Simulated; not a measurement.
# Band extrema and thermoelectric coefficients of H

Aim: where do the bands of H have their extrema, how heavy are electrons and holes, and what Seebeck coefficient follows?

Calculated with an electronic-structure code; DFT PBEsol, scalar-relativistic, plane waves, norm-conserving pseudopotentials.

## (1) Set-up

Symmetry: I4/mmm, No. 139, tetragonal system. Conventional cell: a = 3.383 Å, b = 3.383 Å, c = 4.117 Å, α = 90.00°, β = 90.00°, γ = 90.00°. H has 1 H at 0.74 Å nearest.

## (2) A first look on a coarse mesh

A coarse mesh with broad smearing shows cheaply whether there is a gap and how far the cell is from rest. The later settings follow from it.

File input.yaml:

```yaml
crystal:
  lattice:
    - [-1.691534, 1.691534, 2.058474]
    - [1.691534, -1.691534, 2.058474]
    - [1.691534, 1.691534, -2.058474]
  atoms:
    - { symbol: H, position: [0.909862, 0.909862, 0.0] }
    - { symbol: H, position: [0.090138, 0.090138, 0.0] }
kpoints:
  mp_grid: { grid: [8, 8, 8] }
hamiltonian:
  xc: pbesol
  pseudopotentials: { kind: nc }
scf:
  occupations: { method: gaussian, width: 0.1 }
output:
  forces: true
  stress: true
  eigenvalues: true
```

On the command line:

```console
$ dft run input.yaml --threads 4 --pin off --max-ram 9216MiB --backend cpu --events-out ev --progress --plain --runs-dir out
```

Numbers of over 12 decimals in the logs are rounded to 6 here.

The program printed:

```text
Engine: dft, x86_64-unknown-linux-gnu
Pseudopotentials: kind: nc
Pseudopotential: H, nc, valence charge 1, recommended cutoff 979.609905 eV (normal), H.nc.paw (PseudoDojo's, or run here from an input of PseudoDojo's)
Functional definition: PBEsol
  exchange = pbesol_x
  correlation = pbesol_c
Crystal: 2 atoms, lattice volume = 23.560 Å³
Basis set: ecut = 979.609905 eV, 1643 PW (Γ), exchange–correlation on 72×72×72 points (8 copies of the dense FFT grid, shifted against one another)
Bands: 5, of which v1, the nominal top of the filled ones, is band 1 counted from 1 (0 counted from 0)
Symmetry: 16 space group operations
Space group: I4/mmm (ITA 139), of the structure as read, at distance tolerance 2.9e-5 Å
k-points: 59 of 512
Non-local potential: H, projectors of the file, l = 0: 2, l = 1: 1
Initial density: superposition of atomic densities (chi_scale 0.1, normalization cell)
Initial wavefunctions: pseudopotential atomic-orbital guess
Functional: x = pbesol(κ = 0.804, μ = 0.123457), c = pbesol(β = 0.046)
SCF iter   1: F=—  HF=-31.788594 eV  |F-HF|=—  |Δ(HF+E_count)|=         —  Δρ=9.12e-2  dr2=1.48e0  ethr=3.10e-3  ⟨swp⟩=4.1  Hψ=2735  notcnv=0
preconditioner: auto → none  [insulator: Δε(μ)=10.310 eV  Ē_g=17.908 eV  σ=0.100 eV  W_gap=1.00  n_scr=0 (ndim 8)  ℏωp=10.8 eV  f_vac=0.000  D(μ)=0.00/eV (n_scr^D=0)  ε∞_Penn≈1.4]
SCF iter   2: F=—  HF=-31.304145 eV  |F-HF|=—  |Δ(HF+E_count)|=   4.84e-1  Δρ=3.36e-2  dr2=2.08e-1  ethr=3.10e-3  ⟨swp⟩=3.5  Hψ=1116  notcnv=0
SCF iter   3: F=—  HF=-31.226113 eV  |F-HF|=—  |Δ(HF+E_count)|=   7.80e-2  Δρ=1.25e-3  dr2=1.50e-4  ethr=3.10e-3  ⟨swp⟩=3.0  Hψ=664  notcnv=0
SCF iter   4: F=—  HF=-31.226183 eV  |F-HF|=—  |Δ(HF+E_count)|=   7.04e-5  Δρ=1.57e-4  dr2=6.63e-6  ethr=7.48e-6  ⟨swp⟩=2.0  Hψ=354  notcnv=0
SCF iter   5: F=—  HF=-31.226190 eV  |F-HF|=—  |Δ(HF+E_count)|=   6.46e-6  Δρ=1.38e-5  dr2=4.56e-8  ethr=5.00e-9  ⟨swp⟩=5.7  Hψ=1981  notcnv=0
SCF iter   6: F=-31.226190 eV  HF=-31.226190 eV  |F-HF|=9.00e-10  |Δ(HF+E_count)|=   9.71e-8  Δρ=1.15e-6  dr2=1.76e-10  ethr=2.28e-9  ⟨swp⟩=2.3  Hψ=870  notcnv=0
SCF 1 converged in 6 iterations: F = -31.226190 eV  dr2 = 1.76e-10
SCF converged after 6 iterations
Free energy (F): -31.226190 eV
Harris-Foulkes:  -31.226190 eV  (|F-HF|=9.00e-10)
Internal energy: -31.226190 eV  (E = F + TS)
E sigma→0 (E₀):  -31.226190 eV
Fermi energy:    -3.420328 eV
--- Per-component energies (eV) ---
  E_band       = -17.416703
  E_kinetic    = 29.944679
  E_local      = -39.010749  (includes V_loc(G=0)·N_el)
  E_nonlocal   = -5.293240
  E_hartree    = 10.266420
  E_xc         = -18.205110
  E_vxc        = -23.590221  (∫ρ·V_xc dr)
  E_ewald      = -8.928190
  E_smearing   = -0.000000  (= −TS)
  E_closure    = 0.000000  (closes the sum)
  Σ components = -31.226190   (vs F -31.226190, Δ=0.00e0)
--- Forces (eV/Å), atoms counted from 1 ---
  atom   1  H      0.00000000    -0.00000000    -0.56200282
  atom   2  H      0.00000000    -0.00000000     0.56200282
  max |Σ_I F_I| component: 1.11e-16 eV/Å
--- Stress (GPa, compression-positive) ---
        0.110210      -0.000000       0.000000
       -0.000000       0.110210       0.000000
       -0.000000       0.000000       2.997937
  P = ⅓ Tr σ = 1.0728 GPa (10.728 kbar)
--- Band table (eV; the first three rows and the last of 59) ---
  k-point 0: bands = ["-10.2215", "5.6777", "9.2397", "15.5674", "15.5674"]
  k-point 1: bands = ["-10.0007", "5.1505", "8.5701", "14.2466", "15.5521"]
  k-point 2: bands = ["-9.4153", "4.0714", "7.3808", "11.9921", "12.5319"]
  k-point 58: bands = ["-7.7966", "2.2157", "7.5598", "8.1776", "8.1776"]
```

It took 3.7 s on 4 threads of Intel Xeon at 2.50GHz (Skylake/Cascade Lake), shared host; peak memory 0.28 GiB.

This step gave:

```
free energy                         : -31.23 eV
pressure                            : 1.073 GPa
energy per atom                     : -15.61 eV
volume per atom                     : 11.78 Å³/atom
VBM k                               : -0.5, -0.5, -0.5
CBM k                               : 0, -0.5, 0
gap on the ground-state mesh        : 8.754 eV
direct gap on the ground-state mesh : 9.580 eV
```

Force by atom:

| atom | x (eV/Å) | y (eV/Å) | z (eV/Å) | size |
| --- | --- | --- | --- | --- |
| H1 | 0.000 | 0.000 | -0.562 | 0.562 |
| H2 | 0.000 | 0.000 | 0.562 | 0.562 |

The cell starts compressed (1.1 GPa), and the mesh shows a gap of 8.75 eV.

## (3) Relaxation

Gaps and masses hang on the geometry, which is therefore relaxed at this level first.

input.yaml, the sections that differ from step 2:

```yaml
kpoints:
  mp_grid: { grid: [10, 10, 10] }
scf:
  occupations: { method: gaussian, width: 0.02 }
relax:
  adjacent_minimum: "off"
  f_tol: 0.005
  max_steps: 80
  cell: { stress_tol: 0.05 }
# crystal, hamiltonian, output: as in step 2
```

The program printed:

```text
[...]
Crystal: 2 atoms, lattice volume = 23.560 Å³
Basis set: ecut = 979.609905 eV, 1643 PW (Γ), exchange–correlation on 72×72×72 points (8 copies of the dense FFT grid, shifted against one another)
Bands: 5, of which v1, the nominal top of the filled ones, is band 1 counted from 1 (0 counted from 0)
Symmetry: 16 space group operations
[...]
k-points: 102 of 1000
[...]
SCF iter   1: F=—  HF=-31.788594 eV  |F-HF|=—  |Δ(HF+E_count)|=         —  Δρ=9.12e-2  dr2=1.48e0  ethr=3.10e-3  ⟨swp⟩=4.6  Hψ=4973  notcnv=0
[...]
SCF iter   6: F=-31.226190 eV  HF=-31.226190 eV  |F-HF|=9.01e-10  |Δ(HF+E_count)|=   9.78e-8  Δρ=1.16e-6  dr2=1.79e-10  ethr=2.30e-9  ⟨swp⟩=2.3  Hψ=1479  notcnv=0
SCF 1 converged in 6 iterations: F = -31.226190 eV  dr2 = 1.79e-10
relax step   1: F+E_penalty+E_count = -31.22618956 eV  Δ(F+E_penalty+E_count) = +0.000e0 eV  max|allowed force component| = 5.620e-1 eV/Å  Δτ_max = 0.0000 Å  P = +1.073 GPa  Ω = 23.560 Å³  (6 SCF iters, dr2 threshold 1.00e-7 eV, accepted)
Crystal: 2 atoms, lattice volume = 23.722 Å³
Basis set: ecut = 979.609905 eV, 1659 PW (Γ), exchange–correlation on 72×72×72 points (8 copies of the dense FFT grid, shifted against one another)
[...]
iter 1 solved again at ethr=5.94e-5 eV; its pass at ethr=3.10e-3 eV (dr2=1.19e-3 eV) is discarded
[...]
SCF iter   4: F=-31.230743 eV  HF=-31.230743 eV  |F-HF|=3.52e-9  |Δ(HF+E_count)|=   1.82e-7  Δρ=1.38e-5  dr2=1.46e-8  ethr=1.00e-8  ⟨swp⟩=6.1  Hψ=2875  notcnv=0
SCF 2 converged in 4 iterations: F = -31.230743 eV  dr2 = 1.46e-8
relax step   2: F+E_penalty+E_count = -31.23074319 eV  Δ(F+E_penalty+E_count) = -4.554e-3 eV  max|allowed force component| = 4.561e-2 eV/Å  Δτ_max = 0.0063 Å  P = +0.192 GPa  Ω = 23.722 Å³  energy of the carried Pulay correction = -3.504e-5 eV  (4 SCF iters, dr2 threshold 2.00e-7 eV, accepted)
Crystal: 2 atoms, lattice volume = 23.888 Å³
Basis set: ecut = 979.609905 eV, 1667 PW (Γ), exchange–correlation on 72×72×72 points (8 copies of the dense FFT grid, shifted against one another)
[...]
SCF iter   3: F=-31.230859 eV  HF=-31.230859 eV  |F-HF|=9.14e-8  |Δ(HF+E_count)|=   1.86e-6  Δρ=2.72e-5  dr2=6.40e-8  ethr=1.00e-8  ⟨swp⟩=4.2  Hψ=3186  notcnv=0
SCF 3 converged in 3 iterations: F = -31.230859 eV  dr2 = 6.40e-8
relax step   3: F+E_penalty+E_count = -31.23085897 eV  Δ(F+E_penalty+E_count) = -1.158e-4 eV  max|allowed force component| = 6.511e-3 eV/Å  Δτ_max = 0.0004 Å  P = +0.093 GPa  Ω = 23.888 Å³  energy of the carried Pulay correction = -7.051e-5 eV  (3 SCF iters, dr2 threshold 2.00e-7 eV, accepted)
[... from here on, the SCF cycles and remarks between the steps are left out ...]
relax step   4: F+E_penalty+E_count = -31.23099789 eV  Δ(F+E_penalty+E_count) = -1.389e-4 eV  max|allowed force component| = 5.323e-2 eV/Å  Δτ_max = 0.0024 Å  P = -0.006 GPa  Ω = 24.327 Å³  energy of the carried Pulay correction = -1.633e-4 eV  (5 SCF iters, dr2 threshold 2.91e-8 eV, accepted)
relax step   5: F+E_penalty+E_count = -31.23115798 eV  Δ(F+E_penalty+E_count) = -1.601e-4 eV  max|allowed force component| = 7.482e-2 eV/Å  Δτ_max = 0.0066 Å  P = -0.084 GPa  Ω = 25.344 Å³  energy of the carried Pulay correction = -3.718e-4 eV  (5 SCF iters, dr2 threshold 1.77e-7 eV, accepted)
relax step   6: F+E_penalty+E_count = -31.23116351 eV  Δ(F+E_penalty+E_count) = -5.532e-6 eV  max|allowed force component| = 2.903e-2 eV/Å  Δτ_max = 0.0076 Å  P = -0.048 GPa  Ω = 26.389 Å³  energy of the carried Pulay correction = -5.772e-4 eV  (5 SCF iters, dr2 threshold 2.00e-7 eV, accepted)
relax step   7: F+E_penalty+E_count = -31.23115487 eV  Δ(F+E_penalty+E_count) = +8.636e-6 eV  max|allowed force component| = 6.596e-3 eV/Å  Δτ_max = 0.0013 Å  P = -0.018 GPa  Ω = 26.506 Å³  energy of the carried Pulay correction = -5.997e-4 eV  (3 SCF iters, dr2 threshold 5.27e-8 eV, accepted)
relax step   8: F+E_penalty+E_count = -31.23116895 eV  Δ(F+E_penalty+E_count) = -1.408e-5 eV  max|allowed force component| = 4.274e-3 eV/Å  Δτ_max = 0.0003 Å  P = -0.012 GPa  Ω = 26.470 Å³  energy of the carried Pulay correction = -5.928e-4 eV  (4 SCF iters, dr2 threshold 2.72e-9 eV, accepted)
relax step   9: F+E_penalty+E_count = -31.23124645 eV  Δ(F+E_penalty+E_count) = -7.750e-5 eV  max|allowed force component| = 2.352e-2 eV/Å  Δτ_max = 0.0055 Å  P = +0.038 GPa  Ω = 26.246 Å³  energy of the carried Pulay correction = -5.496e-4 eV  (6 SCF iters, accepted)
relax step  10: F+E_penalty+E_count = -31.23125765 eV  Δ(F+E_penalty+E_count) = -1.120e-5 eV  max|allowed force component| = 4.183e-3 eV/Å  Δτ_max = 0.0010 Å  P = +0.009 GPa  Ω = 26.224 Å³  energy of the carried Pulay correction = -5.454e-4 eV  (3 SCF iters, dr2 threshold 3.46e-8 eV, accepted)
relax step  11: F+E_penalty+E_count = -31.23125453 eV  Δ(F+E_penalty+E_count) = +3.120e-6 eV  max|allowed force component| = 1.438e-3 eV/Å  Δτ_max = 0.0005 Å  P = +0.004 GPa  Ω = 26.247 Å³  energy of the carried Pulay correction = -5.498e-4 eV  (6 SCF iters, accepted)
relax step  12: F+E_penalty+E_count = -31.23124650 eV  Δ(F+E_penalty+E_count) = +8.036e-6 eV  max|allowed force component| = 1.118e-4 eV/Å  Δτ_max = 0.0006 Å  P = +0.000 GPa  Ω = 26.291 Å³  energy of the carried Pulay correction = -5.584e-4 eV  (6 SCF iters, accepted)
[...]
SCF iter   4: F=-31.232056 eV  HF=-31.232056 eV  |F-HF|=3.90e-12  |Δ(HF+E_count)|=  5.61e-10  Δρ=7.33e-8  dr2=9.36e-13  ethr=1.00e-12  ⟨swp⟩=6.2  Hψ=1480  notcnv=0
SCF 13 converged in 4 iterations: F = -31.232056 eV  dr2 = 9.36e-13
relax step  13: F+E_penalty+E_count = -31.23205572 eV  Δ(F+E_penalty+E_count) = -8.092e-4 eV  max|allowed force component| = 7.411e-4 eV/Å  Δτ_max = 0.0000 Å  P = +0.034 GPa  Ω = 26.291 Å³  stress off target by 3.72e-2 GPa  SCF on the basis re-selected at this cell (its energy is not comparable with the rows above)  (4 SCF iters)
basis re-selected at this cell: Δ(F+E_penalty+E_count) = -8.092e-4 eV, ΔP = +0.034 GPa vs the last step (what re-selecting the basis moved, of the pressure what is left beyond the Pulay correction that the steps carried, after the strain that the cell walked since its last selection, with what the two solves' SCF thresholds leave and, on support functions, any second-order correction that the steps lacked; it is no m [...]
SCF converged after 4 iterations
Free energy (F): -31.232056 eV
[...]
Internal energy: -31.232056 eV  (E = F + TS)
E sigma→0 (E₀):  -31.232056 eV
Fermi energy:    -3.624511 eV
[...]
--- Forces (eV/Å), atoms counted from 1 ---
  atom   1  H     -0.00000000    -0.00000000    -0.00074109
  atom   2  H      0.00000000    -0.00000000     0.00074109
  max |Σ_I F_I| component: 2.82e-18 eV/Å
--- Stress (GPa, compression-positive) ---
        0.032549      -0.000000      -0.000000
       -0.000000       0.032549       0.000000
       -0.000000       0.000000       0.037241
  P = ⅓ Tr σ = 0.0341 GPa (0.341 kbar)
--- Band table (eV; the first three rows and the last of 102) ---
[...]
--- Relaxed structure (12 steps of the walk, 12 accepted, 1 SCFs on fresh bases) ---
  F+E_penalty+E_count = -31.23205572 eV   max|allowed force component| = 7.411e-4 eV/Å   (the final SCF, on the basis selected at the relaxed cell)
  cell:  # Å, volume = 26.2913 Å³
    - [-1.724741, 1.724741, 2.209554]
    - [1.724741, -1.724741, 2.209554]
    - [1.724741, 1.724741, -2.209554]
  atoms:
    - { symbol: H, position: [0.914202, 0.914202, 0] }
    - { symbol: H, position: [0.085798, 0.085798, 0] }
```

The job ended after 68 s (4 threads; peak memory 0.37 GiB).

Step by step:

| step | energy less that of the first step (eV) | largest force component (eV/Å) | pressure (GPa) | volume (Å³) |
| --- | --- | --- | --- | --- |
| 1 | 0.0000 | 0.5620 | 1.07 | 23.56 |
| 2 | -0.0046 | 0.0456 | 0.19 | 23.72 |
| 3 | -0.0047 | 0.0065 | 0.09 | 23.89 |
| 4 | -0.0048 | 0.0532 | -0.01 | 24.33 |
| 5 | -0.0050 | 0.0748 | -0.08 | 25.34 |
| 6 | -0.0050 | 0.0290 | -0.05 | 26.39 |
| 7 | -0.0050 | 0.0066 | -0.02 | 26.51 |
| 8 | -0.0050 | 0.0043 | -0.01 | 26.47 |
| 9 | -0.0051 | 0.0235 | 0.04 | 26.25 |
| 10 | -0.0051 | 0.0042 | 0.01 | 26.22 |
| 11 | -0.0051 | 0.0014 | 0.00 | 26.25 |
| 12 | -0.0051 | 0.0001 | 0.00 | 26.29 |
| 13* | -0.0059 | 0.0007 | 0.03 | 26.29 |

Relaxation steps marked * repeat the geometry before them on a plane-wave basis chosen anew for their cell, so energy and pressure can jump there.

Forces are held to the 16 operations that the run works with; a distortion that breaks them can't arise in this run.

| conventional cell, symmetrised | before | after | change |
| --- | --- | --- | --- |
| a (Å) | 3.383 | 3.449 | +2.0 % |
| b (Å) | 3.383 | 3.449 | +2.0 % |
| c (Å) | 4.117 | 4.419 | +7.3 % |
| volume (Å³/atom) | 11.78 | 13.15 | +11.6 % |

The atoms that moved most (Å, as changes of fractional coordinates times the final cell):

| atom | dx | dy | dz | length |
| --- | --- | --- | --- | --- |
| H1 | 0.000 | 0.000 | 0.019 | 0.019 |
| H2 | 0.000 | 0.000 | -0.019 | 0.019 |

The relaxed structure:

```cif
data_structure
_symmetry_space_group_name_H-M 'P 1'
_symmetry_Int_Tables_number 1
_cell_length_a 3.2911
_cell_length_b 3.2911
_cell_length_c 3.2911
_cell_angle_alpha 116.791
_cell_angle_beta 116.791
_cell_angle_gamma 95.655
_cell_volume 26.29
loop_
_atom_site_label
_atom_site_type_symbol
_atom_site_fract_x
_atom_site_fract_y
_atom_site_fract_z
_atom_site_occupancy
H1 H 0.91420 0.91420 0.00000 1
H2 H 0.08580 0.08580 0.00000 1
```

This step gave:

* pressure: 0.03411 GPa
* energy per atom: -15.62 eV
* volume per atom: 13.15 Å³/atom
* gap on the ground-state mesh: 8.883 eV
* direct gap on the ground-state mesh: 9.535 eV

The relaxation ends with a largest force component of 7.4e-4 eV/Å and a pressure of 0.03 GPa.

## (4) Relaxing the structure

This relaxation starts from the cell in which the run before ended, with a plane-wave basis chosen for that cell.

input.yaml, the sections that differ from step 3:

```yaml
crystal:
  lattice:
    - [-1.7247414936, 1.7247414936, 2.2095544815]
    - [1.7247414936, -1.7247414936, 2.2095544815]
    - [1.7247414936, 1.7247414936, -2.2095544815]
  atoms:
    - { symbol: H, position: [0.9142020528, 0.9142020528, 0.0] }
    - { symbol: H, position: [0.0857979472, 0.0857979472, 0.0] }
# kpoints, hamiltonian, scf, output, relax: as in step 3
```

The program printed:

```text
[...]
Crystal: 2 atoms, lattice volume = 26.291 Å³
Basis set: ecut = 979.609905 eV, 1819 PW (Γ), exchange–correlation on 72×72×72 points (8 copies of the dense FFT grid, shifted against one another)
Bands: 5, of which v1, the nominal top of the filled ones, is band 1 counted from 1 (0 counted from 0)
Symmetry: 16 space group operations
[...]
k-points: 102 of 1000
[...]
--- Relaxed structure (1 steps of the walk, 1 accepted, 1 SCFs on fresh bases) ---
[...]
cell:  # Å, volume = 26.2913 Å³
    - [-1.7247414936, 1.7247414936, 2.2095544815]
    - [1.7247414936, -1.7247414936, 2.2095544815]
    - [1.7247414936, 1.7247414936, -2.2095544815]
  atoms:
    - { symbol: H, position: [0.9142020528, 0.9142020528, 0.0] }
    - { symbol: H, position: [0.0857979472, 0.0857979472, 0.0] }
[key lines of the parts left out:]
SCF converged after 3 iterations
Free energy (F): -31.232056 eV
Fermi energy:    -3.624514 eV
P = ⅓ Tr σ = 0.0341 GPa (0.341 kbar)
```

It took 14 s on 4 threads; peak memory 0.36 GiB; 14 s of CPU time.

Little changed from the start: no atom moved by 0.005 Å and no cell edge by 0.1 %.

This step gave:

| Property | Result |
| --- | --- |
| pressure | 0.03413 GPa |

## (5) Tight relaxation

The runs that follow take small differences, which need a base closer to rest than an ordinary relaxation gives.

input.yaml, as its differences from that of step 4:

```diff
@@ -14,3 +14,3 @@
 scf:
-  occupations: { method: gaussian, width: 0.02 }
+  occupations: { method: fixed }
 output:
@@ -21,4 +21,4 @@
   adjacent_minimum: "off"
-  f_tol: 0.005
-  max_steps: 80
-  cell: { stress_tol: 0.05 }
+  f_tol: 0.001
+  max_steps: 60
+  cell: { stress_tol: 0.01 }
```

The program printed:

```text
[...]
Crystal: 2 atoms, lattice volume = 26.291 Å³
Basis set: ecut = 979.609905 eV, 1819 PW (Γ), exchange–correlation on 72×72×72 points (8 copies of the dense FFT grid, shifted against one another)
Bands: 5, of which v1, the nominal top of the filled ones, is band 1 counted from 1 (0 counted from 0)
Symmetry: 16 space group operations
[...]
k-points: 102 of 1000
[...]
P = ⅓ Tr σ = 0.0034 GPa (0.034 kbar)
--- Band table (eV; the first three rows and the last of 102) ---
[...]
--- Relaxed structure (6 steps of the walk, 6 accepted, 2 SCFs on fresh bases) ---
[...]
cell:  # Å, volume = 28.0559 Å³
    - [-1.762101, 1.762101, 2.258928]
    - [1.762101, -1.762101, 2.258928]
    - [1.762101, 1.762101, -2.258928]
  atoms:
    - { symbol: H, position: [0.916085, 0.916085, 0] }
    - { symbol: H, position: [0.083915, 0.083915, 0] }
[key lines of the parts left out:]
SCF converged after 4 iterations
Free energy (F): -31.232243 eV
Fermi energy:    -8.235000 eV
```

Elapsed: 42 s, on 4 threads; peak memory 0.38 GiB.

Relaxation path:

| step | energy less that of the first step (eV) | largest force component (eV/Å) | pressure (GPa) | volume (Å³) |
| --- | --- | --- | --- | --- |
| 1 | 0.0000 | 0.0007 | 0.03 | 26.29 |
| 2 | 0.0000 | 0.0000 | 0.03 | 26.34 |
| 3 | 0.0001 | 0.0022 | 0.01 | 27.33 |
| 4 | 0.0001 | 0.0007 | 0.00 | 27.43 |
| 5* | -0.0002 | 0.0005 | 0.01 | 27.43 |
| 6 | -0.0001 | 0.0005 | 0.00 | 27.88 |
| 7 | -0.0001 | 0.0004 | 0.00 | 28.06 |
| 8* | -0.0002 | 0.0004 | 0.00 | 28.06 |

Relaxation steps marked * repeat the geometry before them on a plane-wave basis chosen anew for their cell, so energy and pressure can jump there.

Forces are held to the 16 operations that the run works with; a distortion that breaks them can't arise in this run.

| conventional cell, symmetrised | before | after | change |
| --- | --- | --- | --- |
| a (Å) | 3.449 | 3.524 | +2.2 % |
| b (Å) | 3.449 | 3.524 | +2.2 % |
| c (Å) | 4.419 | 4.518 | +2.2 % |
| volume (Å³/atom) | 13.15 | 14.03 | +6.7 % |

The relaxed structure:

```xyz
2
Lattice="-1.7621 1.7621 2.2589 1.7621 -1.7621 2.2589 1.7621 1.7621 -2.2589" Properties=species:S:1:pos:R:3 pbc="T T T"
H     0.0000    0.0000    4.1387
H     0.0000    0.0000    0.3791
```

Numbers from this step:

```yaml
pressure: 0.003443 GPa
volume_per_atom: 14.03 Å³/atom
gap_on_the_ground_state_mesh: 8.999 eV
direct_gap_on_the_ground_state_mesh: 9.575 eV
```

(Part 1 of 3 ends here.)

[Launcher and loader lines and one remark on files are left out of these logs.]

[Logs are printed without paths, hosts, clocks, repeated set-up lines and the standing remarks that a program may print on its own settings, such as how far it seeks lower states.]

[Hosts, paths, dates, database ids (printed as entryN), source tags and the programs' standing remarks are cut or masked in the printed files.]
